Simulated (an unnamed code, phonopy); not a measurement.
# NaF (Villiaumite): free energy at 0 K against volume, fitted and tested on a withheld row

System: NaF (Villiaumite), 1 Na and 1 F in the cell, space group Fm-3m. From the study “NaF (Villiaumite, Fm-3m): a volume series of phonon spectra”.

Method: DFT PBEsol, scalar-relativistic, plane waves, PAW (unnamed code). Settings shared by all rows: cutoff 420 eV.

Computed values, one withheld:

| volume (Å³/atom) | free energy at 0 K (meV/atom) |
| --- | --- |
| 12.028 | 4.33 |
| 12.214 | 1.93 |
| 12.4 | 0.50 |
| 12.586 | -0.03 |
| 12.772 | ? |
| 13.02 | 1.66 |

Q: What free energy at 0 K should the row at volume = 12.772 Å³/atom hold? Fit a suitable law to the other rows.

**Law.** Energy against volume follows the Birch–Murnaghan form, which is a polynomial in the Eulerian strain: second order (which fixes B′ at 4), a parabola in t = (V/12.586)^(−2/3) − 1. In symbols, E = c0 + c1 t + c2 t², with free energy at 0 K in meV/atom.

**Fit.** Least squares on 5 rows gives c0 = -0.053621, c1 = 15.5017 and c2 = 4135.58.

| volume (Å³/atom) | t | computed | fit | computed − fit |
| --- | --- | --- | --- | --- |
| 12.028 | 0.030694 | 4.33 | 4.318 | 0.012 |
| 12.214 | 0.020203 | 1.93 | 1.948 | -0.018 |
| 12.4 | 0.0099752 | 0.50 | 0.513 | -0.013 |
| 12.586 | 0 | -0.03 | -0.054 | 0.024 |
| 13.02 | -0.022348 | 1.66 | 1.665 | -0.005 |

The slope vanishes at t = -0.001874, so the minimum lies at V = 12.586 × (1 + t)^(−3/2) = 12.62 Å³/atom. There B = V d²E/dV² = (4/9)(1 + t)² (d²E/dt²) / V = 46.5 GPa.

**Prediction.** At volume = 12.772 Å³/atom, t = -0.0097325, so the law predicts 0.187 meV/atom. The computed value is 0.25 meV/atom, 0.063 above the prediction. The row lies between fitted rows, so this is an interpolation. The miss is 4.1 times the rms residual of the fit, 0.015.

So the prediction fails: the law follows the fitted rows but not this one.

Measured cost of this study's runs, whether or not they are used above (unnamed code, PBEsol, NaF, 2 atoms, cutoff 420 eV), all on 4 threads of Arm Neoverse V2, shared host:

| run | k-mesh | q-mesh | runs | wall time |
| --- | --- | --- | --- | --- |
| SCF | 6×6×6 | – | 1 | 0.29 s |
| cell relaxation | 8×8×8 | – | 2 | 1.2 to 1.3 s each |
| DFPT phonons | 8×8×8 | 4×4×4 | 6 | 32 s each |
| SCF | 8×8×8 | – | 5 | 0.4 to 0.54 s each |

[Hosts, paths, dates, database ids (printed as entryN), source tags and the programs' standing remarks are cut or masked in the printed files.]

[A step with changed settings may run another functional than the one named; its input shows which.]
